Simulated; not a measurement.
**GdSi2Ni2: parallel and opposed starts**

Wanted: the moments of GdSi2Ni2 and the energy of each order that was tried.

Calculated with an electronic-structure code; PBE with U = 6 eV on Gd f; plane-wave spin-polarised DFT, collinear, PAW, self-consistent single point; PAW set soft_1.

This is a report of a sequence of runs, with most program output left out.

In doubt: couplings from runs with rigid moments are approximate, which bears on exchange couplings and what follows from them.

## (1) The starting structure

It takes space group I4/mmm (No. 139, tetragonal). The conventional cell has a = 3.969 Å, b = 3.969 Å, c = 9.531 Å, α = 90.00°, β = 90.00°, γ = 90.00°. Gd has 10 Si at 3.06 to 3.54 Å and 8 Ni at 3.10 Å nearest. Nearest to Si lie 4 Ni at 2.30 Å and 1 Si at 2.45 Å and 5 Gd at 3.06 to 3.54 Å. Nearest to Ni lie 4 Si at 2.30 Å and 4 Ni at 2.81 Å and 4 Gd at 3.10 Å. Farther neighbours are not listed.

## (2) Start 1: ferro +++

The density is converged from the given moments; the state reached depends on that start.

All moments start parallel, the simplest order.

File input.yaml:

```yaml
crystal:
  lattice:
    - [-1.98451764, 1.98451764, 4.7653204]
    - [1.98451764, -1.98451764, 4.7653204]
    - [1.98451764, 1.98451764, -4.7653204]
  atoms:
    - { symbol: Gd, position: [0.0, 0.0, 0.0], spin: 7.0 }
    - { symbol: Si, position: [0.62875996, 0.62875996, 0.0] }
    - { symbol: Si, position: [0.37124004, 0.37124004, 0.0] }
    - { symbol: Ni, position: [0.25, 0.75, 0.5], spin: 1.0 }
    - { symbol: Ni, position: [0.75, 0.25, 0.5], spin: 1.0 }
magnetization:
  spin_polarized: true
kpoints:
  mp_grid: { grid: [12, 12, 12] }
hamiltonian:
  xc: pbe
  hubbard:
    sites: [{ species: Gd, l: f, u_eff: 6.0 }]
    projectors: ortho-atomic
  pseudopotentials: { kind: paw, paw: { folder: soft_1 } }
scf:
  occupations: { method: fermi_dirac, width: 0.05 }
  lower_state_search: "off"
checkpoint:
  write: ground.run
  compress: false
  write_wavefunctions: false
  write_every: 100000
output:
  write_density: true
  write_potential: true
  elf: true
  volumetric_format: npy
```

Run with:

```
> dft run input.yaml --threads 4 --pin off --max-ram 8192MiB --backend cpu --events-out ev --progress --plain --runs-dir out
```

Wall time 32 s (4 threads of Arm Neoverse V2, shared host); peak memory 1.1 GiB; 2.1 min of CPU time.

Site moment by atom:

| atom | site moment (μB) |
| --- | --- |
| Gd1 | 7.08 |
| Si2 | -0.01 |
| Si3 | -0.01 |
| Ni4 | 0.04 |
| Ni5 | 0.04 |

The run ends ferromagnetic, with moments up to 7.08 μB; some typed moments fell under 0.15 μB.

Spin density in the ac plane of the conventional cell at fractional y = 0.000, with atoms of Gd and Si and Ni within 0.2 Å of it.

Ten even steps from '_' (0 e/Å³) to '@' (14 e/Å³), each cell a mean:
```
##==..__________________..++
..__________________________
____________________________
____________________________
____________________________
____________________________
____________________________
____________________________
____________________________
____________________________
____________________________
____________________________
____________________________
____________________________
____________________________
____________________________
____________________________
____________________________
____________________________
____________________________
____________________________
____________________________
--..______________________::
@@++..__________________::##
```
Columns run along a (4.0 Å), rows up along c (9.5 Å), edges of the conventional cell, whose origin can differ from the input's. Atoms in or near the plane, at fractional coordinates: Gd at (0.00, 0.00), Si at (0.00, 0.63), Si at (0.00, 0.37), Ni at (0.50, 0.25), Ni at (0.50, 0.75).

Valence density in the ac plane of the conventional cell at fractional y = 0.000, with atoms of Gd and Si and Ni within 0.2 Å of it. It is the smooth field of the valence electrons, not physical close to the nuclei.

Ten steps, logarithmic in the rise over the least value, from '0' (0 e/Å³) to '9' (46 e/Å³), each cell a mean:
```
76420000001356
43210000000134
11000000000001
00000111100000
00001356420000
00002699841000
00112589741100
00111234311110
00110001001100
00000000000100
11000000000011
11000000000001
11000000000001
00000000000000
00010000000100
00111111111100
01111356421110
00012699841000
00002589741000
00001234310000
00000000000000
22100000000012
55310000000245
76420000001357
```
Columns run along a (4.0 Å), rows up along c (9.5 Å), edges of the conventional cell, whose origin can differ from the input's. Atoms in or near the plane, at fractional coordinates: Gd at (0.00, 0.00), Si at (0.00, 0.63), Si at (0.00, 0.37), Ni at (0.50, 0.25), Ni at (0.50, 0.75).

ELF in the ac plane of the conventional cell at fractional y = 0.000, with atoms of Gd and Si and Ni within 0.2 Å of it. It is the smooth field of the valence electrons, not physical close to the nuclei.

Ten even steps from '0' (0.09) to '9' (0.92), each cell a mean:
```
46751001002785
77520122100467
32101222210013
00011111111100
11111244211111
33311489721233
45531378521455
34663122224653
43575311246643
33576433356643
66665322245666
88753211124678
87754211235677
45665432346654
33576422357643
33574211135743
34642244213554
44421489721344
22211378521122
00111122111110
00001111111000
54310122210135
77740012101577
16861000003773
```
Columns run along a (4.0 Å), rows up along c (9.5 Å), edges of the conventional cell, whose origin can differ from the input's. Atoms in or near the plane, at fractional coordinates: Gd at (0.00, 0.00), Si at (0.00, 0.63), Si at (0.00, 0.37), Ni at (0.50, 0.25), Ni at (0.50, 0.75).

## (3) Start 2: antiferro q=(0,1/2,0) +−+−−+

Wavevectors q are in fractions of the reciprocal vectors of the first cell as typed.

Opposed moments come next; the k mesh has the same density, so that energies compare.

This order needs a doubled cell of 10 atoms.

input.yaml, the sections that differ from step 2:

```yaml
crystal:
  lattice:
    - [-1.98451764, 1.98451764, 4.7653204]
    - [3.96903528, -3.96903528, 9.5306408]
    - [1.98451764, 1.98451764, -4.7653204]
  atoms:
    - { symbol: Gd, position: [0.0, 0.0, 0.0], spin: 7.0 }
    - { symbol: Gd, position: [0.0, 0.5, 0.0], spin: -7.0 }
    - { symbol: Si, position: [0.62875996, 0.31437998, 0.0] }
    - { symbol: Si, position: [0.62875996, 0.81437998, 0.0] }
    - { symbol: Si, position: [0.37124004, 0.18562002, 0.0] }
    - { symbol: Si, position: [0.37124004, 0.68562002, 0.0] }
    - { symbol: Ni, position: [0.25, 0.375, 0.5], spin: 1.0 }
    - { symbol: Ni, position: [0.25, 0.875, 0.5], spin: -1.0 }
    - { symbol: Ni, position: [0.75, 0.125, 0.5], spin: -1.0 }
    - { symbol: Ni, position: [0.75, 0.625, 0.5], spin: 1.0 }
kpoints:
  mp_grid: { grid: [12, 6, 12] }
# magnetization, hamiltonian, scf, checkpoint: as in step 2
# output: removed
```

It took 3.1 min on 4 threads; peak memory 4.6 GiB; 12 min of CPU time.

Site moment by atom:

| atom | site moment (μB) |
| --- | --- |
| Gd1 | 7.08 |
| Gd2 | -7.08 |
| Si3 | 0.00 |
| Si4 | 0.00 |
| Si5 | 0.00 |
| Si6 | 0.00 |
| Ni7 | -0.01 |
| Ni8 | 0.01 |
| Ni9 | 0.01 |
| Ni10 | -0.01 |

The run ends antiferromagnetic, with moments up to 7.08 μB; some typed moments fell under 0.15 μB, 0.372 meV an atom below the first run in free energy.

## (4) Start 3: antiferro q=(0,0,1/2) +−+−−+

The cell is doubled to 10 atoms to hold this order.

This run holds the same structure in another cell (b 11.061 → 5.530 Å, c 5.530 → 11.061 Å).

input.yaml, the sections that differ from step 3:

```yaml
crystal:
  lattice:
    - [-1.98451764, 1.98451764, 4.7653204]
    - [1.98451764, -1.98451764, 4.7653204]
    - [3.96903528, 3.96903528, -9.5306408]
  atoms:
    - { symbol: Gd, position: [0.0, 0.0, 0.0], spin: 7.0 }
    - { symbol: Gd, position: [0.0, 0.0, 0.5], spin: -7.0 }
    - { symbol: Si, position: [0.62875996, 0.62875996, 0.0] }
    - { symbol: Si, position: [0.62875996, 0.62875996, 0.5] }
    - { symbol: Si, position: [0.37124004, 0.37124004, 0.0] }
    - { symbol: Si, position: [0.37124004, 0.37124004, 0.5] }
    - { symbol: Ni, position: [0.25, 0.75, 0.25], spin: 1.0 }
    - { symbol: Ni, position: [0.25, 0.75, 0.75], spin: -1.0 }
    - { symbol: Ni, position: [0.75, 0.25, 0.25], spin: -1.0 }
    - { symbol: Ni, position: [0.75, 0.25, 0.75], spin: 1.0 }
kpoints:
  mp_grid: { grid: [12, 12, 6] }
# magnetization, hamiltonian, scf, checkpoint: as in step 3
```

Elapsed: 3 min, on 4 threads; peak memory 4.9 GiB; 12 min of CPU time.

Site moment by atom:

| atom | site moment (μB) |
| --- | --- |
| Gd1 | 7.08 |
| Gd2 | -7.08 |
| Si3 | 0.00 |
| Si4 | 0.00 |
| Si5 | 0.00 |
| Si6 | 0.00 |
| Ni7 | 0.00 |
| Ni8 | 0.00 |
| Ni9 | 0.00 |
| Ni10 | 0.00 |

The run ends antiferromagnetic, with moments up to 7.08 μB; some typed moments fell under 0.15 μB, 0.635 meV an atom below the first run in free energy.

## (5) Run 4 (antiferro q=(0,0,1/2) +−+−+−)

The cell is doubled to 10 atoms to hold this order.

Changes to input.yaml since step 4:

```diff
@@ -14,4 +14,4 @@
     - { symbol: Ni, position: [0.25, 0.75, 0.75], spin: -1.0 }
-    - { symbol: Ni, position: [0.75, 0.25, 0.25], spin: -1.0 }
-    - { symbol: Ni, position: [0.75, 0.25, 0.75], spin: 1.0 }
+    - { symbol: Ni, position: [0.75, 0.25, 0.25], spin: 1.0 }
+    - { symbol: Ni, position: [0.75, 0.25, 0.75], spin: -1.0 }
 magnetization:
```

Run time: 3.5 min. Hardware: 4 threads; peak memory 3.2 GiB.

The run ends antiferromagnetic, with moments up to 7.08 μB; some typed moments fell under 0.15 μB, 0.635 meV an atom below the first run in free energy.

## (6) Order 5, typed as antiferro q=(1/2,1/2,1/2) +−+−−+

The cell is doubled to 10 atoms to hold this order.

This run holds the same structure in another cell (a 5.530 → 11.061 Å, b 5.530 → 9.531 Å, c 11.061 → 3.969 Å, α 137.9 → 90.0°, β 137.9 → 69.0°, γ 61.0 → 30.5°).

input.yaml, the sections that differ from step 5:

```yaml
crystal:
  lattice:
    - [-3.96903528, 3.96903528, 9.5306408]
    - [0.0, 0.0, 9.5306408]
    - [0.0, 3.96903528, 0.0]
  atoms:
    - { symbol: Gd, position: [0.0, 0.0, 0.0], spin: 7.0 }
    - { symbol: Gd, position: [0.5, 0.0, 0.0], spin: -7.0 }
    - { symbol: Si, position: [0.0, 0.62875996, 0.0] }
    - { symbol: Si, position: [0.5, 0.62875996, 0.0] }
    - { symbol: Si, position: [0.0, 0.37124004, 0.0] }
    - { symbol: Si, position: [0.5, 0.37124004, 0.0] }
    - { symbol: Ni, position: [0.5, 0.75, 0.5], spin: 1.0 }
    - { symbol: Ni, position: [0.0, 0.75, 0.5], spin: -1.0 }
    - { symbol: Ni, position: [0.0, 0.25, 0.5], spin: -1.0 }
    - { symbol: Ni, position: [0.5, 0.25, 0.5], spin: 1.0 }
kpoints:
  mp_grid: { grid: [6, 12, 12] }
# magnetization, hamiltonian, scf, checkpoint: as in step 5
```

Elapsed: 3.3 min, on 4 threads; peak memory 3.4 GiB.

The run ends antiferromagnetic, with moments up to 7.09 μB; some typed moments fell under 0.15 μB, 0.729 meV an atom below the first run in free energy.

## (7) Start 6: antiferro q=(0,1/2,0) +−−++−

This order needs a doubled cell of 10 atoms.

input.yaml, the sections that differ from step 6:

```yaml
crystal:
  lattice:
    - [-1.98451764, 1.98451764, 4.7653204]
    - [3.96903528, -3.96903528, 9.5306408]
    - [1.98451764, 1.98451764, -4.7653204]
  atoms:
    - { symbol: Gd, position: [0.0, 0.0, 0.0], spin: 7.0 }
    - { symbol: Gd, position: [0.0, 0.5, 0.0], spin: -7.0 }
    - { symbol: Si, position: [0.62875996, 0.31437998, 0.0] }
    - { symbol: Si, position: [0.62875996, 0.81437998, 0.0] }
    - { symbol: Si, position: [0.37124004, 0.18562002, 0.0] }
    - { symbol: Si, position: [0.37124004, 0.68562002, 0.0] }
    - { symbol: Ni, position: [0.25, 0.375, 0.5], spin: -1.0 }
    - { symbol: Ni, position: [0.25, 0.875, 0.5], spin: 1.0 }
    - { symbol: Ni, position: [0.75, 0.125, 0.5], spin: 1.0 }
    - { symbol: Ni, position: [0.75, 0.625, 0.5], spin: -1.0 }
kpoints:
  mp_grid: { grid: [12, 6, 12] }
# magnetization, hamiltonian, scf, checkpoint: as in step 6
```

It took 4.1 min on 4 threads; peak memory 4.6 GiB; 16 min of CPU time.

The run ends antiferromagnetic, with moments up to 7.08 μB; some typed moments fell under 0.15 μB, 0.372 meV an atom below the first run in free energy.

## (8) Energies of the orders

Lowest of the starts tried; no proof of the ground state; magnetic atoms are those with over 0.25 μB in the lowest state with moments; «order kept» is no where a typed moment turned over or fell under 0.15 μB. Ranking, by row:

| typed order | final state | order kept | energy over the lowest (meV an atom) | energy (meV a magnetic atom) | largest moment (μB) | net moment (μB a cell) | atoms |
| --- | --- | --- | --- | --- | --- | --- | --- |
| antiferro q=(1/2,1/2,1/2) +-+--+ | antiferromagnetic | no | 0 | 0 | 7.086 | 0 | 10 |
| antiferro q=(0,0,1/2) +-+-+- | antiferromagnetic | no | 0.094 | 0.469 | 7.084 | 0 | 10 |
| antiferro q=(0,0,1/2) +-+--+ | antiferromagnetic | no | 0.094 | 0.469 | 7.084 | 0 | 10 |
| antiferro q=(0,1/2,0) +--++- | antiferromagnetic | no | 0.356 | 1.782 | 7.079 | 0 | 10 |
| antiferro q=(0,1/2,0) +-+--+ | antiferromagnetic | no | 0.356 | 1.782 | 7.079 | 0 | 10 |
| ferro +++ | ferromagnetic | no | 0.729 | 3.643 | 7.076 | 7.269 | 5 |

## (9) Outcome

```
lowest state found                : antiferromagnetic (typed antiferro q=(1/2,1/2,1/2) +−+−−+)
largest site moment in that state : 7.09 μB
net moment a cell in that state   : 0 μB
next state                        : antiferromagnetic, 0.469 meV a magnetic atom higher
```

What this shows: Of the runs that finished, the antiferromagnetic state from the start «antiferro q=(1/2,1/2,1/2) +−+−−+» lies lowest, with moments up to 7.09 μB, 0.47 meV a magnetic atom below the next, another antiferromagnetic state. The two lowest states lie so close that the mesh, the functional or spin–orbit coupling could swap them. A coupling run on the lowest state with moments reads a negative rotation (-0.47 meV a cell at q = (0.00, 0.08, 0.00) of its cell, a point of a coarse mesh), so another order, collinear or not, may lie lower; for orders in the ranking the self-consistent energies outweigh this reading. These are free energies at a smearing of 0.05 eV; extrapolated to zero width the step to the next state is 0.261 meV a magnetic atom.

Caveats: Only free energies at a smearing of 0.05 eV are compared; with states at the Fermi level the differences shift at zero width. Only 4 distinct end states were reached, which is no proof of the ground state: further patterns and wavevectors are not in the ranking. The cell is a computed entry of a database, at its computed volume; whether it is the phase that this substance takes at low temperature was not checked, so the results belong to this structure alone. The program's own search for lower states was off in the run that this rests on. The 4f shell is half filled, so it carries no orbital moment to first order.

[Logs and program files are shortened in this print: banners, set-up blocks, solver, clock and traceback lines can be left out without a mark of their own.]

[Logs are printed without paths, hosts, clocks, repeated set-up lines and the standing remarks that a program may print on its own settings, such as how far it seeks lower states.]

[Hosts, paths, dates, database ids (printed as entryN), source tags and the programs' standing remarks are cut or masked in the printed files.]

[Where a cell is said to come from a database of computed structures, the database is the Materials Project.]
